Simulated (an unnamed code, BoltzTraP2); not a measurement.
# BaO: band edges, effective masses and transport, part 4 of 4

Aim: where do the bands of BaO have their extrema, how heavy are electrons and holes, and what Seebeck coefficient follows?

unnamed code; DFT LDA, scalar-relativistic, plane waves, PAW.

So far, gap on the ground-state mesh (eV): step 2 (a first look on a coarse mesh) 1.87; step 3 (relaxing the structure, k-mesh 9×9×4) 2.01; step 4 (relaxation, k-mesh 9×9×6) 2.01; step 5 (tight relaxation) 2.01; step 7 (effective masses) 2.01. Also hole density-of-states mass at 300 K (m_e): step 8 (transport from the interpolated bands) 2.98.

## (9) The same bands in BoltzTraP2

A public code on the same bands checks the own sums.

This step: DFT LDA, scalar-relativistic, plane waves, PAW; rigid bands, constant relaxation time (BoltzTraP2 26.3.1).

Command:

```bash
> btp2 -vv -n 2 interpolate -m 5 -e -0.11 -E 0.11 boltztrap.boltztrap
> btp2 -vv -n 2 integrate interpolation.bt2 300:1000:300
```

Numbers of over 12 decimals in the logs are rounded to 6 here.

The log of the run:

```text
[... loader messages cut ...]
INFO    │ successfully loaded a VASP calculation
INFO    │ Fermi energy: 0.301561
INFO    │ Number of independent second-order linear response tensors: 2
INFO    │ Nvalence (before BANDANA) = 32.0
INFO    │ BANDANA output
INFO    │ 10 0.192630 0.217487 True
INFO    │ 11 0.192630 0.222758 True
INFO    │ 12 0.204652 0.243850 True
INFO    │ 13 0.204834 0.247354 True
INFO    │ 14 0.207528 0.254757 True
INFO    │ 15 0.207528 0.264687 True
INFO    │ 16 0.338434 0.415299 True
INFO    │ 17 0.359446 0.441477 True
INFO    │ 18 0.394311 0.494486 True
INFO    │ Nvalence (after BANDANA chops off low and high lying bands) = 12.0
INFO    │ there are 259 irreducible k points in the input
INFO    │ 1295 irreducible k points have been requested
INFO    │ 24 unique rotations
INFO    │ 31080 total k points in the sphere
INFO    │ 1563 irreducible k points have been generated
INFO    │ the interpolation took 0.277 s
INFO    │ about to save the results to <dir>
INFO    │ saving the results took 0.0728 s
INFO    │ successfully loaded a BT2 calculation
INFO    │ Fermi energy: 0.301561
INFO    │ sucessfully loaded interpolation.bt2
INFO    │ rebuilding the bands took 0.387 s
INFO    │ computing the DOS took 0.278 s
INFO    │ smoothing the DOS took 0.000567 s
INFO    │ Temperatures: [300. 600. 900.]
INFO    │ Fermi level from DFT: 0.301561
INFO    │ Refined Fermi level: 0.301497
INFO    │ Intrinsic chemical potential for each T: [0.30149687 0.30149687 0.30149687]
INFO    │ Chemical potentials: [0.2190848  0.2195598  0.2200348  0.2205098  0.22098479 0.22145979
INFO    │  ...
INFO    │ computing the FD moments took 0.126 s
INFO    │ trace output file: interpolation.trace
INFO    │ conductivity/seebeck output file: interpolation.condtens
INFO    │ Hall coefficient output file: interpolation.halltens
INFO    │ JSON output file: interpolation.btj
```

The job ended after 4.4 s (2 threads of Arm Neoverse V2, shared host; peak memory 0.5 GiB; 4.8 s of CPU time).

Resolved: 1.6 or more steps of the interpolation mesh to the thermal or Fermi wavevector, and some 400 points in the thermal shell; interpolated between the rows of .condtens and .halltens to the stated doping; y agrees with x. Transport, by row:

```
T (K)  doping (cm^-3, + holes)  mu - E_VBM (eV)  S x (uV/K)  S z (uV/K)  sigma/tau x (1/(Ω m s))  sigma/tau z (1/(Ω m s))  kappa_e/tau x (W/(m K s))  kappa_e/tau z (W/(m K s))  R_H xyz, B along z (cm³/C)  resolved by the mesh
  300                 -1.00e21            2.408       -32.8       -36.3                  5.09e19                  4.57e19                    3.57e14                    3.36e14                    -0.00664                   yes
  300                 -3.00e20            2.237       -66.9       -71.7                  1.71e19                  1.51e19                    1.19e14                    1.02e14                     -0.0223                    no
  300                 -1.00e20            2.151      -104.4      -117.1                  6.25e18                  4.92e18                    4.83e13                    3.77e13                     -0.0683                    no
  300                 -3.00e19            2.078      -130.7        -140                  2.14e18                  1.48e18                    1.62e13                    1.28e13                      -0.217                    no
  300                 -1.00e19            2.029      -199.5      -202.2                  7.50e17                  5.19e17                    4.95e12                    3.77e12                      -0.635                    no
  300                 -1.00e18            1.958        -384      -390.2                  7.57e16                  5.17e16                    4.81e11                    3.39e11                       -6.38                    no
  300                  1.00e18            0.126       652.6       635.7                  1.80e16                  3.33e16                    1.01e11                    1.93e11                        7.33                   yes
  300                  1.00e19            0.066       454.6       438.3                  1.80e17                  3.32e17                    1.01e12                    1.93e12                       0.733                   yes
  300                  3.00e19           0.0363       360.8       345.7                  5.40e17                  9.88e17                    3.06e12                    5.78e12                       0.244                   yes
  300                  1.00e20           0.0011       260.1       248.6                  1.81e18                  3.22e18                    1.04e13                    1.91e13                      0.0729                   yes
  300                  3.00e20          -0.0385       174.5       168.2                  5.42e18                  9.30e18                    3.27e13                    5.70e13                      0.0242                   yes
  300                  1.00e21          -0.1039        98.7        95.6                  1.76e19                  2.93e19                    1.15e14                    1.92e14                     0.00714                   yes
  600                 -1.00e21              2.4       -67.4         -68                  5.01e19                  4.58e19                    7.05e14                    6.30e14                    -0.00669                   yes
  600                 -3.00e20             2.22      -120.1      -127.1                  1.67e19                  1.47e19                    2.20e14                    1.88e14                     -0.0225                   yes
  600                 -1.00e20            2.118      -178.1        -193                  6.01e18                  4.92e18                    8.47e13                    6.88e13                     -0.0677                   yes
  600                 -3.00e19            2.031      -250.1      -268.1                  1.92e18                  1.48e18                    2.86e13                    2.32e13                      -0.224                   yes
  600                 -1.00e19            1.965      -331.5      -349.3                  6.58e17                  4.98e17                    9.84e12                    8.01e12                      -0.667                   yes
  600                 -1.00e18            1.841      -523.1      -540.9                  6.67e16                  4.99e16                    9.95e11                    8.09e11                       -6.64                   yes
  600                  1.00e18           0.3127       744.9       741.4                  1.74e16                  2.98e16                    1.89e11                    3.49e11                        7.19                   yes
  600                  1.00e19           0.1933       546.8       543.4                  1.74e17                  2.98e17                    1.90e12                    3.51e12                       0.718                   yes
  600                  3.00e19           0.1357       452.5       449.3                  5.22e17                  8.92e17                    5.70e12                    1.05e13                       0.239                   yes
  600                  1.00e20           0.0708         350       347.5                  1.74e18                  2.96e18                    1.91e13                    3.51e13                      0.0717                   yes
  600                  3.00e20           0.0067       258.9         258                  5.18e18                  8.75e18                    5.77e13                    1.06e14                      0.0238                   yes
  600                  1.00e21          -0.0795       166.5       169.1                  1.69e19                  2.82e19                    1.95e14                    3.56e14                     0.00709                   yes
  900                 -1.00e21            2.385      -100.8       -98.4                  4.96e19                  4.49e19                    1.04e15                    8.79e14                    -0.00668                   yes
  900                 -3.00e20            2.192        -165      -170.2                  1.62e19                  1.43e19                    3.20e14                    2.66e14                     -0.0225                   yes
  900                 -1.00e20             2.07      -236.6      -247.7                  5.70e18                  4.83e18                    1.15e14                    9.35e13                     -0.0679                   yes
  900                 -3.00e19             1.96      -325.9      -339.9                  1.77e18                  1.46e18                    3.67e13                    2.96e13                      -0.226                   yes
  900                 -1.00e19             1.87      -415.1      -430.1                  5.97e17                  4.87e17                    1.25e13                    1.01e13                      -0.677                   yes
  900                 -1.00e18            1.688      -610.8      -626.1                  6.01e16                  4.88e16                    1.26e12                    1.02e12                       -6.77                   yes
  900                  1.00e18           0.5238       799.6       804.8                  1.62e16                  2.78e16                    2.49e11                    4.84e11                        7.16                   yes
  900                  1.00e19            0.345       601.4       606.7                  1.62e17                  2.78e17                    2.50e12                    4.89e12                       0.716                   yes
  900                  3.00e19           0.2592       506.9       512.4                  4.85e17                  8.34e17                    7.51e12                    1.47e13                       0.239                   yes
  900                  1.00e20            0.164       403.9       409.6                  1.61e18                  2.77e18                    2.50e13                    4.89e13                      0.0715                   yes
  900                  3.00e20           0.0734       311.1       317.7                  4.81e18                  8.26e18                    7.51e13                    1.47e14                      0.0238                   yes
  900                  1.00e21          -0.0378       213.8       222.7                  1.56e19                  2.69e19                    2.49e14                    4.87e14                      0.0071                   yes
```

Where its mesh resolves the carriers it lies within 3 µV/K of the own sums, in the mean over directions.

## (10) Results

```json
{"gap": "2.007 eV, direct", "valence-band maximum": "Γ", "conduction-band minimum": "Γ", "electron masses (mₑ)": "0.352, 0.352, 0.511", "hole masses (mₑ)": "0.399, 3.12, 3.12", "Seebeck coefficient at 300 K, n-type 1e19 cm⁻³ (x, y, z)": "-202, -202, -210 µV/K", "Seebeck coefficient at 300 K, p-type 1e19 cm⁻³ (x, y, z)": "455, 455, 442 µV/K"}
```

In words: BaO has a direct gap of 2.01 eV at this level, from Γ to Γ, with conductivity masses of 0.39 mₑ (from the curvature) for electrons and 0.95 mₑ for holes. A second conduction valley lies only 0.127 eV higher and fills at high doping or temperature. At 1e20 cm⁻³ and 300 K the power factor over τ is larger for holes, by a factor of 2.3; equal relaxation times are assumed, which favours heavy bands. BoltzTraP2 and the finer own interpolation differ by 0 µV/K in the median over 31 shared points, 2 at most. Between 1e17 and 1e18 cm⁻³ the Seebeck coefficient of holes falls by 198 µV/K, the (k/e) ln 10 = 198 µV/K a decade of a non-degenerate gas. At 300 K and 1e18 cm⁻³ the electrons give a Lorenz number of 2.20e-8 V²/K², against 1.86e-8 for one parabolic band: non-parabolic or further bands raise it, and so does an edge that the interpolation resolves poorly, so the value is rough. The order of the valleys is fragile: by their volume potentials in LDA the K valley drops below the Γ valley at a volume change of about -4.2 %. Semilocal functionals usually give gaps that are too small, and light masses that are too light along with them. Spin–orbit coupling is left out, which can shift and split bands of the heavier elements. Heavy hole masses rest on level differences of a few meV, which the changing plane-wave count disturbs at this cutoff; they can be off by a quarter. The relaxation ended in space group P6_3/mmc.

[Launcher and loader lines and one remark on files are left out of these logs.]

[Logs are printed without paths, hosts, clocks, repeated set-up lines and the standing remarks that a program may print on its own settings, such as how far it seeks lower states.]

[Hosts, paths, dates, database ids (printed as entryN), source tags and the programs' standing remarks are cut or masked in the printed files.]
